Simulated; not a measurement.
# Angle-resolved view of monolayer H-MoS2, strain -1 %, part 3 of 3

Aim: the bands that angle-resolved photoemission would see on monolayer H-MoS2, strain -1 %, and the vacuum level.

DFT, PBEsol, plane-wave PAW, scalar-relativistic; PAW set soft_1.

So far, gap on the k-mesh (eV): step 2 (the crystal that the slab is cut from) 0.842.

The database entry behind the starting cell differs from later determinations by our own check (about 0.3 % long), so it need not match the best structure at ambient conditions.

## (4) Bands by layer (continued)

Shapes are the site's partial DOS without matrix elements, which overweights lines from ligand s bands. The intensity by emission energy less the core level's binding energy, zero at the valence-band maximum; read off at these points; values in % of the unpolarised maximum:

```
emission energy less the core level's binding energy (eV)  S K-beta  S K-beta, E along x  S K-beta, E along y  S K-beta, E along z  S L2,3  Mo L-beta2
                                                   -16.00     0.536                0.525                0.525                0.558    2.10        3.16
                                                   -15.50     0.631                0.614                0.614                0.666    3.07        3.82
                                                   -15.00     0.784                0.752                0.752                0.847    5.13        4.77
                                                   -14.50      1.05                0.992                0.992                 1.16    9.98        6.19
                                                   -14.00      1.47                 1.40                 1.40                 1.62    19.0        8.33
                                                   -13.50      2.07                 2.01                 2.01                 2.19    33.7        11.5
                                                   -13.00      2.78                 2.74                 2.74                 2.85    61.5        15.4
                                                   -12.50      3.24                 3.16                 3.16                 3.40    95.1        18.9
                                                   -12.00      2.93                 2.78                 2.78                 3.24    88.7        19.5
                                                   -11.50      2.22                 2.10                 2.10                 2.45    43.6        16.9
                                                   -11.00      1.79                 1.75                 1.75                 1.88    16.0        13.4
                                                   -10.50      1.71                 1.71                 1.71                 1.71    7.34        10.9
                                                   -10.00      1.84                 1.87                 1.87                 1.78    4.28        9.61
                                                    -9.50      2.10                 2.16                 2.16                 1.98    2.84        9.30
                                                    -9.00      2.51                 2.61                 2.61                 2.32    2.05        9.79
                                                    -8.50      3.14                 3.30                 3.30                 2.84    1.56        11.0
                                                    -8.00      4.14                 4.39                 4.39                 3.63    1.25        13.3
                                                    -7.50      5.85                 6.31                 6.31                 4.94    1.06        16.9
                                                    -7.00      9.34                 10.3                 10.3                 7.43   0.976        23.0
                                                    -6.50      17.8                 20.1                 20.1                 13.2    1.20        32.8
                                                    -6.00      36.6                 41.5                 41.5                 26.6    2.29        46.9
                                                    -5.50      60.1                 67.5                 67.5                 45.4    3.72        61.7
                                                    -5.00      69.0                 76.0                 76.0                 54.9    4.13        72.4
                                                    -4.50      70.3                 70.9                 70.9                 69.0    5.76        80.1
                                                    -4.00      83.1                 75.8                 75.8                 97.7    10.7        88.6
                                                    -3.50      93.1                 89.9                 89.9                 99.6    9.48        96.3
                                                    -3.42      93.5                 91.7                 91.7                 97.0    8.66        97.3
                                                    -3.22      92.4                 94.0                 94.0                 89.2    6.55        98.9
                                                    -3.00      88.8                 92.5                 92.5                 81.4    4.60        99.8
                                                    -2.50      84.2                 85.0                 85.0                 82.5    3.05        99.4
                                                    -2.00      95.1                 85.7                 85.7                  114    4.88        97.7
                                                    -1.62      99.9                 84.4                 84.4                  131    5.11        96.8
                                                    -1.50      98.8                 82.5                 82.5                  131    4.75        96.6
                                                    -1.00      82.3                 67.1                 67.1                  113    3.15        96.0
                                                    -0.50      53.9                 44.1                 44.1                 73.6    2.16        88.3
                                                     0.00      27.6                 22.6                 22.6                 37.7   0.923        68.9
                                                     0.50      12.7                 10.5                 10.5                 16.9   0.308        46.5
                                                     1.00      6.83                 5.87                 5.87                 8.75   0.193        30.2
```

Recipe: projected DOS times atomic cross section and asymmetry factor (unpolarised light, 54.7° from the beam), occupied states only, Fermi edge at 300 K, a Lorentzian width of 0.1 eV growing by 0.05 eV per eV of binding energy, and a resolution of 0.6 eV. Each atom is damped by exp[−depth/(λ cos θ)], θ = 45° from the normal, λ from the universal curve. Curves are cut 10 eV under the photon energy, above any shell that the free atom's threshold puts out of reach, or at the lower edge of the window: 11.1 eV at 21.2 eV, 16 eV at 100 eV, 16 eV at 1253.6 eV, 16 eV at 1486.7 eV and 16 eV at 9251.7 eV. A star in tables and legends marks shells that hold the states left over by the projection (1.1 % of the filled ones), a stand-in for orbitals that the files don't project on. Matrix elements of the solid and inelastic losses aren't modelled, nor non-dipole terms, which matter above 3 keV.

Share of each shell in the spectrum's area (%), by photon energy:

```
shell  21.2 eV  100 eV  1253.6 eV  1486.7 eV  9251.7 eV
 S 3s      0.0    25.3       31.1       33.8       69.8
 S 3p     27.7    67.8       22.8       21.4        8.4
Mo 5s      0.0     0.5        1.0        1.2        6.1
Mo 4d     72.2     6.4       44.9       43.4       15.2
```

Regions along c: top from 10.2 to 14.6 Å, middle from 8.5 to 9.7 Å.

States with weight above 0.08 nearest the zero at K of the zone, within the window kept, -6.0 to 4.2 eV (levels that the program groups as degenerate share a row):

```
E (eV)  weight, total  weight, top  weight, middle
 -5.61           1.00         0.24            0.20
 -4.74           1.00         0.33            0.07
 -4.21           1.00         0.28            0.20
 -3.57           1.00         0.25            0.36
 -2.95           1.00         0.40            0.04
 -2.18           1.00         0.29            0.20
  0.00           1.00         0.10            0.70
  1.81           1.00         0.05            0.61
  3.06           1.00         0.25            0.36
  3.73           1.00         0.12            0.63
```

States with weight above 0.08 nearest the zero at Γ of the zone, within the window kept, -6.0 to 4.2 eV (levels that the program groups as degenerate share a row):

```
E (eV)  weight, total  weight, top  weight, middle
 -5.79           1.00         0.21            0.41
 -2.62           2.00         0.22            1.14
 -1.85           1.00         0.31            0.09
 -1.46           2.00         0.35            0.64
 -0.07           1.00         0.20            0.31
  2.91           2.00         0.52            0.52
  3.19           2.00         0.62            0.60
```

States with weight above 0.08 nearest the zero at M of the zone, within the window kept, -6.0 to 4.2 eV (levels that the program groups as degenerate share a row):

```
E (eV)  weight, total  weight, top  weight, middle
 -5.96           1.00         0.29            0.17
 -4.95           1.00         0.34            0.10
 -4.17           1.00         0.22            0.39
 -3.21           1.00         0.20            0.27
 -1.91           1.00         0.32            0.15
 -0.88           1.00         0.33            0.12
 -0.65           1.00         0.17            0.42
  2.42           1.00         0.04            0.83
  2.93           1.00         0.09            0.62
  3.96           1.00         0.19            0.32
```

The largest force component on a free atom is 0.052 eV/Å, a little over the usual target of 0.03 eV/Å.

## (5) Outcome

```yaml
ionisation_potential: 5.97 eV
electron_affinity_kohn_sham: 4.15 eV
```

The valence top of monolayer H-MoS2, strain -1 % lies 5.97 eV below the vacuum and the lowest empty level 4.15 eV. The gap on the path is direct at K. The scalar-relativistic gap is 0.97 eV wider than in the crystal as given, the usual direction, since the bands that disperse along the stacking narrow in few sheets; relaxation of the sheet may add to it. At 21.2 eV the valence spectrum has its highest listed peaks within 10.7 eV at 0.7 eV (Mo 4d), 1.9 eV (Mo 4d), 3.2 eV (Mo 4d) and 5.2 eV (Mo 4d). At 1486.7 eV the valence spectrum has its highest listed peaks within 13 eV at 0.7 eV (Mo 4d), 1.8 eV (Mo 4d), 3.3 eV (Mo 4d), 5.2 eV (Mo 4d) and 12.3 eV (S 3s). The shell named is the one with most of the intensity, cross sections included, not always the one with most states there. In the main run, from 1486.7 eV towards hard X-rays the S 3s share grows by 36 points, as its cross section falls more slowly with photon energy than those of the shells it gains on. The strain counts from the parent's lattice, not from this functional's own. The affinity uses the Kohn–Sham gap, which is too small, so the true affinity is lower and the true ionisation potential usually higher.

Wall times of the underlying runs (MoS2, cutoff 420 eV), all on 4 threads of Intel Xeon at 2.50GHz (Skylake/Cascade Lake), shared host:

| run | level | atoms | k-mesh | dense mesh | wall time |
| --- | --- | --- | --- | --- | --- |
| SCF and DOS | PBEsol | 6 | 12×12×4 | 18×18×4 | 22 s |
| relaxation of atoms | PBEsol+D3(BJ) | 3 | 12×12×1 | – | 14 s |
| SCF, states at listed k-points and DOS | PBEsol | 3 | 12×12×1 | – | 18 s |

[Logs are printed without paths, hosts, clocks, repeated set-up lines and the standing remarks that a program may print on its own settings, such as how far it seeks lower states.]

[Hosts, paths, dates, database ids (printed as entryN), source tags and the programs' standing remarks are cut or masked in the printed files.]

[Maps of the electrostatic potential energy from the program leave out the sawtooth potential of an applied field or a dipole correction, so their vacuum need not be flat; work functions include it.]
